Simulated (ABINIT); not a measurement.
# Beyond one shot: KI (Fm-3m)

Wanted: G0W0 and self-consistent gaps of KI (Fm-3m), with the cost of the cycles.

Main program and level: ABINIT 10.8.3; PBE and many-body steps on it, plane waves.

This is a report of a sequence of runs, with most program output left out.

## Step 1: The starting structure

The structure is cubic, space group Fm-3m (No. 225). The conventional cell has a = 7.066 Å, b = 7.066 Å, c = 7.066 Å, α = 90.00°, β = 90.00°, γ = 90.00°. K has 6 I at 3.53 Å nearest. Nearest to I lie 6 K at 3.53 Å. Farther neighbours and most contacts between anions are not listed.

The cell and positions come from the Crystallography Open Database and are kept as given unless a step says otherwise. Spin-orbit coupling is left out unless a step names it.

## Step 2: Empty states on the mesh, 2×2×2 mesh, 72 bands

This step: ABINIT 10.8.3; DFT, PBE, plane waves, norm-conserving pseudopotentials.

The sums over transitions need many empty states on a uniform mesh; this step solves for them.

Input file run.abi:

```
acell 3*1.0 Angstrom
rprim 
  0.000000000000 3.532775000000 3.532775000000
  3.532775000000 0.000000000000 3.532775000000
  3.532775000000 3.532775000000 -0.000000000000
ntypat 2
znucl 19 53
natom 2
typat 1 2
xred 
  0.000000000000 0.000000000000 0.000000000000
  0.500000000000 0.500000000000 0.500000000000
pp_dirpath "pseudos"
pseudos "K.upf, I.upf"
ecut 33
ngkpt 2 2 2
nshiftk 1
shiftk 0 0 0
kptopt 1
chksymbreak 0
iscf -2
irdden 1
istwfk *1
nband 72
nbdbuf 6
tolwfr 1e-09
nstep 60
prtvol 0
indata_prefix "in"
outdata_prefix "out"
tmpdata_prefix "tmp"
```

Started as:

```bash
> OMP_NUM_THREADS=1 mpirun -n 4 abinit run.abi > log
```

The job ended after 11 s (4 MPI ranks of Arm Neoverse V2, shared host; peak memory 0.3 GiB).

This step gave:

- gap: 3.962 eV
- k of the valence top: 0, 0, 0
- k of the conduction bottom: 0, 0, 0
- least direct gap: 3.962 eV
- k points computed: 3
- lowest point of the top converged band, above the valence top: 38.98 eV

On this mesh the gap is 3.962 eV.

The density comes from a self-consistent run that is not shown.

## Step 3: Screening, 2×2×2 mesh, 66 bands, screening to 106.1 eV

The RPA dielectric matrix is built and inverted for each q.

This step: RPA screening on PBE, plane waves, norm-conserving pseudopotentials.

run.abi, as its differences from that of step 2:

```diff
@@ -20,10 +20,11 @@
 chksymbreak 0
-iscf -2
-irdden 1
 istwfk *1
-nband 72
-nbdbuf 6
-tolwfr 1e-09
-nstep 60
-prtvol 0
+occopt 1
+irdwfk 1
+optdriver 3
+nband 66
+ecuteps 3.9
+inclvkb 2
+awtr 1
+symchi 1
 indata_prefix "in"
```

It took 3.4 s on 4 MPI ranks; peak memory 0.61 GiB.

Numbers from this step:

```yaml
eps_infinity_with_local_fields_on_this_mesh_along_the_program_s_q_direction: 3.333
the_same_without_local_fields: 4.042
plasma_frequency: 15.82 eV
plane_waves_in_the_screening_matrix: 229
```

Local fields lower ε∞ by 18 %. On a Γ-centred mesh this coarse the value itself is usually too large, while a short band sum pulls it down.

## Step 4: G0W0

The self-energy is evaluated for the states that the input lists, and the levels follow from it, in one-shot runs by the linearised quasiparticle equation.

This step: G0W0 on PBE, plane waves, norm-conserving pseudopotentials.

run.abi, as its differences from that of step 3:

```diff
@@ -23,8 +23,15 @@
 irdwfk 1
-optdriver 3
+optdriver 4
 nband 66
+gwcalctyp 0
+ecutsigx 33
+symsigma 1
+nkptgw 1
+kptgw 
+  0.0000000000 0.0000000000 0.0000000000
+bdgw 
+  6 12
 ecuteps 3.9
-inclvkb 2
-awtr 1
-symchi 1
+irdscr 1
+ppmodel 1
 indata_prefix "in"
```

It took 3.2 s on 4 MPI ranks; peak memory 0.63 GiB; 12 s of CPU time.

This step gave:

- G0W0 gap on the points computed: 5.608 eV
- starting gap on the mesh: 3.962 eV
- k of the valence top: 0, 0, 0
- k of the conduction bottom: 0, 0, 0
- Z at the valence top: 0.815
- Z at the conduction bottom: 0.849
- least direct G0W0 gap on the computed points: 5.608 eV

The gap on the mesh goes from 3.96 eV to 5.61 eV, a correction of +1.65 eV.

## Step 5: evGW0, cycle 1

This step: evGW0 on PBE, plane waves, norm-conserving pseudopotentials.

run.abi, as its differences from that of step 4:

```diff
@@ -25,10 +25,14 @@
 nband 66
-gwcalctyp 0
+gwcalctyp 10
 ecutsigx 33
 symsigma 1
-nkptgw 1
+nkptgw 3
 kptgw 
   0.0000000000 0.0000000000 0.0000000000
+  0.5000000000 0.0000000000 0.0000000000
+  0.5000000000 0.5000000000 0.0000000000
 bdgw 
-  6 12
+  1 12
+  1 12
+  1 12
 ecuteps 3.9
```

Elapsed: 8.4 s, on 4 MPI ranks; peak memory 0.72 GiB.

Numbers from this step:

| Quantity | Value |
| --- | --- |
| quasiparticle gap on the points computed | 5.944 eV |
| gap of the density functional on the mesh | 3.962 eV |
| k of the valence top | 0, 0, 0 |
| k of the conduction bottom | 0, 0, 0 |
| Z at the valence top | 0.815 |
| Z at the conduction bottom | 0.849 |
| least direct quasiparticle gap on the computed points | 5.944 eV |

Against G0W0 in ABINIT (2×2×2 mesh, 66 bands, screening to 106.1 eV, Godby-Needs plasmon pole), the gap moves by +0.336 eV. This first cycle still uses the starting levels; it takes the full correction, at all points of the mesh, and its linearised value is 5.608 eV.

## Step 6: evGW0, cycle 2

The corrected levels of the last cycle go back in.

run.abi, as its differences from that of step 5:

```diff
@@ -40,2 +40,3 @@
 ppmodel 1
+irdqps 1
 indata_prefix "in"
```

It took 8.6 s on 4 MPI ranks; peak memory 0.97 GiB.

Numbers from this step:

- quasiparticle gap on the points computed: 5.828 eV
- gap of the density functional on the mesh: 3.962 eV
- k of the valence top: 0, 0, 0
- k of the conduction bottom: 0, 0, 0
- least direct quasiparticle gap on the computed points: 5.828 eV

Against the cycle before, the gap moves by −0.116 eV.

## Step 7: evGW0, cycle 3

run.abi is that of step 6.

It took 8.4 s on 4 MPI ranks; peak memory 0.72 GiB; 33 s of CPU time.

Numbers from this step:

| Quantity | Value |
| --- | --- |
| quasiparticle gap on the points computed | 5.839 eV |
| gap of the density functional on the mesh | 3.962 eV |
| k of the valence top | 0, 0, 0 |
| k of the conduction bottom | 0, 0, 0 |
| least direct quasiparticle gap on the computed points | 5.839 eV |

Against the cycle before, the gap moves by +0.011 eV.

## Step 8: evGW0, cycle 4

run.abi is that of step 7.

The job ended after 8.4 s (4 MPI ranks; peak memory 0.72 GiB).

This step gave:

```
quasiparticle gap on the points computed              : 5.842 eV
gap of the density functional on the mesh             : 3.962 eV
k of the valence top                                  : 0, 0, 0
k of the conduction bottom                            : 0, 0, 0
least direct quasiparticle gap on the computed points : 5.842 eV
```

Against the cycle before, the gap moves by +0.003 eV.

## Step 9: Screening, 2×2×2 mesh, 66 bands, screening to 106.1 eV

This step: RPA screening on PBE, plane waves, norm-conserving pseudopotentials.

run.abi, as its differences from that of step 8:

```diff
@@ -23,20 +23,13 @@
 irdwfk 1
-optdriver 4
+optdriver 3
 nband 66
+ecuteps 3.9
+inclvkb 2
+awtr 1
+symchi 1
 gwcalctyp 10
-ecutsigx 33
-symsigma 1
-nkptgw 3
-kptgw 
-  0.0000000000 0.0000000000 0.0000000000
-  0.5000000000 0.0000000000 0.0000000000
-  0.5000000000 0.5000000000 0.0000000000
-bdgw 
-  1 12
-  1 12
-  1 12
-ecuteps 3.9
-irdscr 1
-ppmodel 1
-irdqps 1
+mbpt_sciss 1.934 eV
+nqptdm 1
+qptdm 
+  0 0 0
 indata_prefix "in"
```

Run time: 2.9 s. Hardware: 4 MPI ranks; peak memory 0.16 GiB.

Numbers from this step:

* ε∞ with local fields, on this mesh, along the program's q direction: 2.833
* the same without local fields: 3.337
* plasma frequency: 15.82 eV
* plane waves in the screening matrix: 229

This screening uses the functional's bands under a rigid shift, the mean opening of the cycle before.

## Step 10: Screening, 2×2×2 mesh, 66 bands, screening to 106.1 eV

This step: RPA screening on PBE from quasiparticle energies, plane waves, norm-conserving pseudopotentials.

run.abi, as its differences from that of step 9:

```diff
@@ -29,7 +29,8 @@
 symchi 1
+irdqps 1
 gwcalctyp 10
-mbpt_sciss 1.934 eV
-nqptdm 1
+nqptdm 2
 qptdm 
-  0 0 0
+  0.5000000000 0.0000000000 0.0000000000
+  0.5000000000 0.5000000000 0.0000000000
 indata_prefix "in"
```

Input file mrgscr.stdin:

```
2
merged
q0_SCR
out_SCR
1
```

Started as:

```bash
> OMP_NUM_THREADS=1 mpirun -n 4 abinit run.abi > log; mrgscr < mrgscr.stdin
```

Wall time 2.7 s (4 MPI ranks); peak memory 0.15 GiB.

Numbers from this step:

| Property | Result |
| --- | --- |
| plasma frequency | 15.82 eV |
| plane waves in the screening matrix | 229 |

This screening reads the quasiparticle levels of the cycle before.

## Step 11: evGW, cycle 1

This step: evGW on PBE, plane waves, norm-conserving pseudopotentials.

run.abi, as its differences from that of step 10:

```diff
@@ -23,14 +23,20 @@
 irdwfk 1
-optdriver 3
+optdriver 4
 nband 66
-ecuteps 3.9
-inclvkb 2
-awtr 1
-symchi 1
-irdqps 1
 gwcalctyp 10
-nqptdm 2
-qptdm 
+ecutsigx 33
+symsigma 1
+nkptgw 3
+kptgw 
+  0.0000000000 0.0000000000 0.0000000000
   0.5000000000 0.0000000000 0.0000000000
   0.5000000000 0.5000000000 0.0000000000
+bdgw 
+  1 12
+  1 12
+  1 12
+ecuteps 3.9
+irdscr 1
+ppmodel 1
+irdqps 1
 indata_prefix "in"
```

Started as:

```bash
> OMP_NUM_THREADS=1 mpirun -n 4 abinit run.abi > log
```

Wall time 8.4 s (4 MPI ranks); peak memory 0.72 GiB; 33 s of CPU time.

This step gave:

```yaml
quasiparticle_gap_on_the_points_computed: 6.178 eV
gap_of_the_density_functional_on_the_mesh: 3.962 eV
k_of_the_valence_top: 0, 0, 0
k_of_the_conduction_bottom: 0, 0, 0
least_direct_quasiparticle_gap_on_the_computed_points: 6.178 eV
```

Against G0W0 in ABINIT (2×2×2 mesh, 66 bands, screening to 106.1 eV, Godby-Needs plasmon pole), the gap moves by +0.570 eV.

## Step 12: Screening, 2×2×2 mesh, 66 bands, screening to 106.1 eV

This step: RPA screening on PBE, plane waves, norm-conserving pseudopotentials.

run.abi, as its differences from that of step 11:

```diff
@@ -23,20 +23,13 @@
 irdwfk 1
-optdriver 4
+optdriver 3
 nband 66
+ecuteps 3.9
+inclvkb 2
+awtr 1
+symchi 1
 gwcalctyp 10
-ecutsigx 33
-symsigma 1
-nkptgw 3
-kptgw 
-  0.0000000000 0.0000000000 0.0000000000
-  0.5000000000 0.0000000000 0.0000000000
-  0.5000000000 0.5000000000 0.0000000000
-bdgw 
-  1 12
-  1 12
-  1 12
-ecuteps 3.9
-irdscr 1
-ppmodel 1
-irdqps 1
+mbpt_sciss 2.278 eV
+nqptdm 1
+qptdm 
+  0 0 0
 indata_prefix "in"
```

It took 2.9 s on 4 MPI ranks; peak memory 0.16 GiB.

This step gave:

```
ε∞ with local fields, on this mesh, along the program's q direction : 2.769
the same without local fields                                       : 3.248
plasma frequency                                                    : 15.82 eV
plane waves in the screening matrix                                 : 229
```

This screening uses the functional's bands under a rigid shift, the mean opening of the cycle before.

## Step 13: Screening, 2×2×2 mesh, 66 bands, screening to 106.1 eV

This step: RPA screening on PBE from quasiparticle energies, plane waves, norm-conserving pseudopotentials.

run.abi, as its differences from that of step 12:

```diff
@@ -29,7 +29,8 @@
 symchi 1
+irdqps 1
 gwcalctyp 10
-mbpt_sciss 2.278 eV
-nqptdm 1
+nqptdm 2
 qptdm 
-  0 0 0
+  0.5000000000 0.0000000000 0.0000000000
+  0.5000000000 0.5000000000 0.0000000000
 indata_prefix "in"
```

mrgscr.stdin is that of step 10.

Started as:

```bash
> OMP_NUM_THREADS=1 mpirun -n 4 abinit run.abi > log; mrgscr < mrgscr.stdin
```

The job ended after 2.7 s (4 MPI ranks; peak memory 0.15 GiB).

This step gave:

| Quantity | Value |
| --- | --- |
| plasma frequency | 15.82 eV |
| plane waves in the screening matrix | 229 |

This screening reads the quasiparticle levels of the cycle before.

## Step 14: evGW, cycle 2

This step: evGW on PBE, plane waves, norm-conserving pseudopotentials.

run.abi, as its differences from that of step 13:

```diff
@@ -23,14 +23,20 @@
 irdwfk 1
-optdriver 3
+optdriver 4
 nband 66
-ecuteps 3.9
-inclvkb 2
-awtr 1
-symchi 1
-irdqps 1
 gwcalctyp 10
-nqptdm 2
-qptdm 
+ecutsigx 33
+symsigma 1
+nkptgw 3
+kptgw 
+  0.0000000000 0.0000000000 0.0000000000
   0.5000000000 0.0000000000 0.0000000000
   0.5000000000 0.5000000000 0.0000000000
+bdgw 
+  1 12
+  1 12
+  1 12
+ecuteps 3.9
+irdscr 1
+ppmodel 1
+irdqps 1
 indata_prefix "in"
```

Started as:

```bash
> OMP_NUM_THREADS=1 mpirun -n 4 abinit run.abi > log
```

The job ended after 8.3 s (4 MPI ranks; peak memory 0.72 GiB; 33 s of CPU time).

Numbers from this step:

```yaml
quasiparticle_gap_on_the_points_computed: 6.223 eV
gap_of_the_density_functional_on_the_mesh: 3.962 eV
k_of_the_valence_top: 0, 0, 0
k_of_the_conduction_bottom: 0, 0, 0
least_direct_quasiparticle_gap_on_the_computed_points: 6.223 eV
```

Against the cycle before, the gap moves by +0.045 eV.

## Step 15: Screening, 2×2×2 mesh, 66 bands, screening to 106.1 eV

This step: RPA screening on PBE, plane waves, norm-conserving pseudopotentials.

run.abi, as its differences from that of step 14:

```diff
@@ -23,20 +23,13 @@
 irdwfk 1
-optdriver 4
+optdriver 3
 nband 66
+ecuteps 3.9
+inclvkb 2
+awtr 1
+symchi 1
 gwcalctyp 10
-ecutsigx 33
-symsigma 1
-nkptgw 3
-kptgw 
-  0.0000000000 0.0000000000 0.0000000000
-  0.5000000000 0.0000000000 0.0000000000
-  0.5000000000 0.5000000000 0.0000000000
-bdgw 
-  1 12
-  1 12
-  1 12
-ecuteps 3.9
-irdscr 1
-ppmodel 1
-irdqps 1
+mbpt_sciss 2.317 eV
+nqptdm 1
+qptdm 
+  0 0 0
 indata_prefix "in"
```

Wall time 2.9 s (4 MPI ranks); peak memory 0.16 GiB; 11 s of CPU time.

Numbers from this step:

```yaml
eps_infinity_with_local_fields_on_this_mesh_along_the_program_s_q_direction: 2.762
the_same_without_local_fields: 3.238
plasma_frequency: 15.82 eV
plane_waves_in_the_screening_matrix: 229
```

This screening uses the functional's bands under a rigid shift, the mean opening of the cycle before.

## Step 16: Screening, 2×2×2 mesh, 66 bands, screening to 106.1 eV

This step: RPA screening on PBE from quasiparticle energies, plane waves, norm-conserving pseudopotentials.

run.abi, as its differences from that of step 15:

```diff
@@ -29,7 +29,8 @@
 symchi 1
+irdqps 1
 gwcalctyp 10
-mbpt_sciss 2.317 eV
-nqptdm 1
+nqptdm 2
 qptdm 
-  0 0 0
+  0.5000000000 0.0000000000 0.0000000000
+  0.5000000000 0.5000000000 0.0000000000
 indata_prefix "in"
```

mrgscr.stdin is that of step 13.

Started as:

```bash
> OMP_NUM_THREADS=1 mpirun -n 4 abinit run.abi > log; mrgscr < mrgscr.stdin
```

Wall time 2.8 s (4 MPI ranks); peak memory 0.15 GiB; 11 s of CPU time.

This step gave:

```
plasma frequency                    : 15.82 eV
plane waves in the screening matrix : 229
```

This screening reads the quasiparticle levels of the cycle before.

## Step 17: evGW, cycle 3

This step: evGW on PBE, plane waves, norm-conserving pseudopotentials.

run.abi, as its differences from that of step 16:

```diff
@@ -23,14 +23,20 @@
 irdwfk 1
-optdriver 3
+optdriver 4
 nband 66
-ecuteps 3.9
-inclvkb 2
-awtr 1
-symchi 1
-irdqps 1
 gwcalctyp 10
-nqptdm 2
-qptdm 
+ecutsigx 33
+symsigma 1
+nkptgw 3
+kptgw 
+  0.0000000000 0.0000000000 0.0000000000
   0.5000000000 0.0000000000 0.0000000000
   0.5000000000 0.5000000000 0.0000000000
+bdgw 
+  1 12
+  1 12
+  1 12
+ecuteps 3.9
+irdscr 1
+ppmodel 1
+irdqps 1
 indata_prefix "in"
```

Started as:

```bash
> OMP_NUM_THREADS=1 mpirun -n 4 abinit run.abi > log
```

Elapsed: 8.4 s, on 4 MPI ranks; peak memory 0.72 GiB.

This step gave:

| Property | Result |
| --- | --- |
| quasiparticle gap on the points computed | 6.222 eV |
| gap of the density functional on the mesh | 3.962 eV |
| k of the valence top | 0, 0, 0 |
| k of the conduction bottom | 0, 0, 0 |
| least direct quasiparticle gap on the computed points | 6.222 eV |

Against the cycle before, the gap moves by −0.001 eV.

## Step 18: Side by side

Times are wall times on 4 MPI ranks of Arm Neoverse V2, shared host, good to a factor of about two. A run's time includes the screening step that it read.

| run | mesh | bands | screening cutoff (eV) | DFT gap (eV) | gap on the mesh (eV) | direct (eV) | ε∞ used | time |
| --- | --- | --- | --- | --- | --- | --- | --- | --- |
| G0W0 | 2×2×2 | 66 | 106.1 | 3.962 | 5.608 | 5.608 | 3.33 | 6.6 s |
| evGW0, cycle 1 | 2×2×2 | 66 | 106.1 | 3.962 | 5.944 | 5.944 | 3.33 | 12 s |
| evGW0, cycle 2 | 2×2×2 | 66 | 106.1 | 3.962 | 5.828 | 5.828 | 3.33 | 12 s |
| evGW0, cycle 3 | 2×2×2 | 66 | 106.1 | 3.962 | 5.839 | 5.839 | 3.33 | 12 s |
| evGW0, cycle 4 | 2×2×2 | 66 | 106.1 | 3.962 | 5.842 | 5.842 | 3.33 | 12 s |
| evGW, cycle 1 | 2×2×2 | 66 | 106.1 | 3.962 | 6.178 | 6.178 | 2.83 | 14 s |
| evGW, cycle 2 | 2×2×2 | 66 | 106.1 | 3.962 | 6.223 | 6.223 | 2.77 | 14 s |
| evGW, cycle 3 | 2×2×2 | 66 | 106.1 | 3.962 | 6.222 | 6.222 | 2.76 | 14 s |

## Step 19: What came out

```
G0W0           : 5.608 eV
evGW0, cycle 1 : 5.944 eV
evGW0, cycle 2 : 5.828 eV
evGW0, cycle 3 : 5.839 eV
evGW0, cycle 4 : 5.842 eV
evGW, cycle 1  : 6.178 eV
evGW, cycle 2  : 6.223 eV
evGW, cycle 3  : 6.222 eV
known limits   : not at the basis limit; no spin-orbit coupling; coarse k mesh
```

What this shows: Only the bands that the input lists are updated; the others, empty or deep, keep the functional's energies or take a rigid shift. The evGW loop starts from the last levels of evGW0, so its cycles and time come on top of those. evGW0 ends at 5.84 eV, +0.23 eV from G0W0, after 4 cycles that took 34 s beside the first screening; the last moved the gap by 0.003 eV. evGW ends at 6.22 eV, +0.61 eV from G0W0, after 3 cycles that took 42 s beside the first screening; the last moved the gap by 0.001 eV. The first cycle of evGW0 takes the full correction, without the factor Z, so it overshoots the one-shot value. Bands and cutoff are finite, so the gap is not at the basis limit. The miss can reach some tenths of an eV and take either sign; the mesh is an error of its own. In the G0W0 runs levels were corrected at 1 k point alone, so a gap called «on the mesh» is the least over those, and an edge elsewhere would be missed. The 2×2×2 mesh is coarse for this cell, which bears on the long-range parts of exchange and screening. In the updated screening the q = 0 part is built from Kohn-Sham bands under a rigid shift, the other q from the quasiparticle levels. The many-body steps are scalar-relativistic: spin-orbit coupling is not in them.

[Paths, hosts, dates, memory and timing lines, banners, echoed tables and standing remarks are left out of the program output.]

[Logs are printed without paths, hosts, clocks, repeated set-up lines and the standing remarks that a program may print on its own settings, such as how far it seeks lower states.]

[Runs of the session that timed out or met a known fault of the program may be left out.]

[Hosts, paths, dates, database ids (printed as entryN), source tags and the programs' standing remarks are cut or masked in the printed files.]

[G0W0 gaps are taken among the corrected bands and points alone; a level outside them can change the order at an edge.]

[Where the unnamed code stands beside ABINIT at settings called matched, ABINIT's density can come from a denser mesh and the files from another edition; pairs whose starting gaps differed by over 0.03 eV were left out, so agreement reads better than it is.]
